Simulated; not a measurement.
**Collinear magnetic orders of AlFe3**

Aim: find out whether AlFe3 carries moments, and which collinear order costs least.

Program: an electronic-structure code. Level of theory: PBEsol; plane-wave spin-polarised DFT, collinear, PAW, self-consistent single point; PAW set soft_1. Results are calculated unless marked as measured.

Most raw output is cut from this account.

## (1) The starting structure

It takes space group Pm-3m (No. 221, cubic). The conventional cell has a = 3.639 Å, b = 3.639 Å, c = 3.639 Å, α = 90.00°, β = 90.00°, γ = 90.00°. Nearest to Al lie 12 Fe at 2.57 Å. Fe has 4 Al at 2.57 Å and 8 Fe at 2.57 Å nearest. Farther neighbours are not listed.

Coordinates:

```cif
data_structure
_symmetry_space_group_name_H-M 'Pm-3m'
_symmetry_Int_Tables_number 221
_cell_length_a 3.6393
_cell_length_b 3.6393
_cell_length_c 3.6393
_cell_angle_alpha 90.000
_cell_angle_beta 90.000
_cell_angle_gamma 90.000
_cell_volume 48.20
loop_
_atom_site_label
_atom_site_type_symbol
_atom_site_symmetry_multiplicity
_atom_site_Wyckoff_symbol
_atom_site_fract_x
_atom_site_fract_y
_atom_site_fract_z
_atom_site_occupancy
Al1 Al 1 a 0.00000 0.00000 0.00000 1
Fe1 Fe 3 c 0.00000 0.50000 0.50000 1
```

## (2) Run 1 (ferro +++)

The density is converged from the given moments; the state reached depends on that start.

All moments start parallel, the simplest order.

input.yaml

```yaml
crystal:
  lattice:
    - [3.63929111, 0.0, 0.0]
    - [0.0, 3.63929111, 0.0]
    - [0.0, 0.0, 3.63929111]
  atoms:
    - { symbol: Al, position: [0.0, 0.0, 0.0] }
    - { symbol: Fe, position: [0.0, 0.5, 0.5], spin: 2.8 }
    - { symbol: Fe, position: [0.5, 0.0, 0.5], spin: 2.8 }
    - { symbol: Fe, position: [0.5, 0.5, 0.0], spin: 2.8 }
magnetization:
  spin_polarized: true
kpoints:
  mp_grid: { grid: [12, 12, 12] }
hamiltonian:
  xc: pbesol
  pseudopotentials: { kind: paw, paw: { folder: soft_1 }, xc_functional: pbe }
scf:
  occupations: { method: fermi_dirac, width: 0.1 }
  lower_state_search: "off"
checkpoint:
  write: ground.run
  compress: false
  write_wavefunctions: false
  write_every: 100000
```

Started as:

```console
> dft run input.yaml --threads 4 --pin off --max-ram 8192MiB --backend cpu --events-out ev --progress --plain --runs-dir out
```

Elapsed: 7.2 s, on 4 threads of Arm Neoverse V1, shared host; peak memory 0.45 GiB; 27 s of CPU time.

Site moment by atom:

```csv
atom,site moment (μB)
Al1,-0.10
Fe2,2.31
Fe3,2.31
Fe4,2.31
```

The run ends ferromagnetic, with moments up to 2.31 μB.

## (3) Order 2, typed as ferri ++−

Now an order with opposed moments, at the same cutoff and smearing.

Edit input.yaml of step 2 so:

```diff
@@ -9,3 +9,3 @@
     - { symbol: Fe, position: [0.5, 0.0, 0.5], spin: 2.8 }
-    - { symbol: Fe, position: [0.5, 0.5, 0.0], spin: 2.8 }
+    - { symbol: Fe, position: [0.5, 0.5, 0.0], spin: -2.8 }
 magnetization:
```

The job ended after 27 s (4 threads; peak memory 0.68 GiB).

Site moment by atom:

```csv
atom,site moment (μB)
Al1,-0.02
Fe2,1.84
Fe3,1.84
Fe4,-1.85
```

The run ends ferrimagnetic, with moments up to 1.85 μB, 154 meV an atom above the first run in free energy.

## (4) Run 3 (antiferro q=(0,0,1/2) +−−++−)

Wavevectors q are in fractions of the reciprocal vectors of the first cell as typed.

This order needs a doubled cell of 8 atoms.

input.yaml, the sections that differ from step 3:

```yaml
crystal:
  lattice:
    - [3.63929111, 0.0, 0.0]
    - [0.0, 3.63929111, 0.0]
    - [0.0, 0.0, 7.27858222]
  atoms:
    - { symbol: Al, position: [0.0, 0.0, 0.0] }
    - { symbol: Al, position: [0.0, 0.0, 0.5] }
    - { symbol: Fe, position: [0.0, 0.5, 0.25], spin: 2.8 }
    - { symbol: Fe, position: [0.0, 0.5, 0.75], spin: -2.8 }
    - { symbol: Fe, position: [0.5, 0.0, 0.25], spin: -2.8 }
    - { symbol: Fe, position: [0.5, 0.0, 0.75], spin: 2.8 }
    - { symbol: Fe, position: [0.5, 0.5, 0.0], spin: 2.8 }
    - { symbol: Fe, position: [0.5, 0.5, 0.5], spin: -2.8 }
kpoints:
  mp_grid: { grid: [12, 12, 6] }
# magnetization, hamiltonian, scf, checkpoint: as in step 3
```

It took 43 s on 4 threads; peak memory 1 GiB.

Site moment by atom:

```csv
atom,site moment (μB)
Al1,-0.02
Al2,0.02
Fe3,1.91
Fe4,-1.91
Fe5,-1.91
Fe6,1.91
Fe7,1.93
Fe8,-1.93
```

The run ends antiferromagnetic, with moments up to 1.93 μB, 153 meV an atom above the first run in free energy.

## (5) Run 4 (antiferro q=(1/2,1/2,1/2) +−+−+−)

A self-consistent run from these starting moments shows which magnetic state they lead to.

This order needs a doubled cell of 8 atoms.

This run holds the same structure in another cell (a 3.639 → 7.279 Å, b 3.639 → 5.147 Å, c 7.279 → 5.147 Å, α 90.0 → 60.0°, β 90.0 → 45.0°, γ 90.0 → 45.0°).

input.yaml, the sections that differ from step 4:

```yaml
crystal:
  lattice:
    - [7.27858222, 0.0, 0.0]
    - [3.63929111, 3.63929111, 0.0]
    - [3.63929111, 0.0, 3.63929111]
  atoms:
    - { symbol: Al, position: [0.0, 0.0, 0.0] }
    - { symbol: Al, position: [0.5, 0.0, 0.0] }
    - { symbol: Fe, position: [0.5, 0.5, 0.5], spin: 2.8 }
    - { symbol: Fe, position: [0.0, 0.5, 0.5], spin: -2.8 }
    - { symbol: Fe, position: [0.0, 0.0, 0.5], spin: 2.8 }
    - { symbol: Fe, position: [0.5, 0.0, 0.5], spin: -2.8 }
    - { symbol: Fe, position: [0.0, 0.5, 0.0], spin: 2.8 }
    - { symbol: Fe, position: [0.5, 0.5, 0.0], spin: -2.8 }
kpoints:
  mp_grid: { grid: [6, 12, 12] }
# magnetization, hamiltonian, scf, checkpoint: as in step 4
```

Elapsed: 19 s, on 4 threads; peak memory 1 GiB; 76 s of CPU time.

The run ends antiferromagnetic, with moments up to 1.76 μB, 142 meV an atom above the first run in free energy.

## (6) Run 5 (antiferro q=(0,0,1/2) +−+−+−)

The cell is doubled to 8 atoms to hold this order.

input.yaml, the sections that differ from step 5:

```yaml
crystal:
  lattice:
    - [3.63929111, 0.0, 0.0]
    - [0.0, 3.63929111, 0.0]
    - [0.0, 0.0, 7.27858222]
  atoms:
    - { symbol: Al, position: [0.0, 0.0, 0.0] }
    - { symbol: Al, position: [0.0, 0.0, 0.5] }
    - { symbol: Fe, position: [0.0, 0.5, 0.25], spin: 2.8 }
    - { symbol: Fe, position: [0.0, 0.5, 0.75], spin: -2.8 }
    - { symbol: Fe, position: [0.5, 0.0, 0.25], spin: 2.8 }
    - { symbol: Fe, position: [0.5, 0.0, 0.75], spin: -2.8 }
    - { symbol: Fe, position: [0.5, 0.5, 0.0], spin: 2.8 }
    - { symbol: Fe, position: [0.5, 0.5, 0.5], spin: -2.8 }
kpoints:
  mp_grid: { grid: [12, 12, 6] }
# magnetization, hamiltonian, scf, checkpoint: as in step 5
```

Run time: 40 s. Hardware: 4 threads; peak memory 1 GiB; 2.6 min of CPU time.

The run ends antiferromagnetic, with moments up to 2.11 μB, 73.6 meV an atom above the first run in free energy.

## (7) The states side by side

Lowest of the starts tried; no proof of the ground state. Ranking, by row:

```csv
typed order,final state,order kept,energy over the lowest (meV an atom),energy (meV a magnetic atom),largest moment (μB),net moment (μB a cell),atoms
ferro +++,ferromagnetic,yes,0,0,2.306,6.777,4
"antiferro q=(0,0,1/2) +-+-+-",antiferromagnetic,yes,73.65,98.19,2.109,0,8
"antiferro q=(1/2,1/2,1/2) +-+-+-",antiferromagnetic,yes,142.2,189.6,1.761,0,8
"antiferro q=(0,0,1/2) +--++-",antiferromagnetic,yes,152.6,203.5,1.931,0,8
ferri ++-,ferrimagnetic,yes,153.5,204.7,1.848,1.813,4
```

## (8) Check by the couplings

Couplings from a run on the lowest state (constrained moments), the nearest shells, then any above a tenth of the largest J:

```csv
pair,distance (Å),mean J (meV),range within the shell (meV)
Fe–Fe,2.57,22.8,0
Fe–Fe,3.64,7.50,8.6
Fe–Fe,4.46,-2.25,0
Fe–Fe,5.15,-0.303,3.0
Fe–Fe,5.75,0.0679,0
Fe–Fe,6.30,-1.35,0
Fe–Fe,6.81,0.0859,0
Fe–Fe,7.28,0.0634,0.65
```

With E = −Σ J e·e over ordered pairs, summed pair by pair out to 7.72 Å, the orders cost (meV a magnetic atom):

```csv
typed order,self-consistent,from the couplings
ferro +++,0.0,0.0
"antiferro q=(0,0,1/2) +-+-+-",98.2,82.4
"antiferro q=(1/2,1/2,1/2) +-+-+-",189.6,219.9
"antiferro q=(0,0,1/2) +--++-",203.5,227.7
ferri ++-,204.7,202.0
```

## (9) Outcome

| Property | Result |
| --- | --- |
| lowest state found | ferromagnetic (typed ferro +++) |
| largest site moment in that state | 2.31 μB |
| net moment a cell in that state | 6.78 μB |
| next state | antiferromagnetic, 98.2 meV a magnetic atom higher |

What this shows: Of the runs that finished, the ferromagnetic state from the start «ferro +++» lies lowest, with moments up to 2.31 μB, 98 meV a magnetic atom below the next, an antiferromagnetic state. The couplings rank the orders otherwise than the self-consistent runs; why was not tested.

**Limits.** Only free energies at a smearing of 0.1 eV are compared; with states at the Fermi level the differences shift at zero width. Only 5 distinct end states were reached, which is no proof of the ground state: further patterns and wavevectors are not in the ranking. The cell is a computed entry of a database, at its computed volume; whether it is the phase that this substance takes at low temperature was not checked, so the results belong to this structure alone. The program's own search for lower states was off in the run that this rests on.

[Logs and program files are shortened in this print: banners, set-up blocks, solver, clock and traceback lines can be left out without a mark of their own.]

[Logs are printed without paths, hosts, clocks, repeated set-up lines and the standing remarks that a program may print on its own settings, such as how far it seeks lower states.]

[Hosts, paths, dates, database ids (printed as entryN), source tags and the programs' standing remarks are cut or masked in the printed files.]

[Where a cell is said to come from a database of computed structures, the database is the Materials Project.]
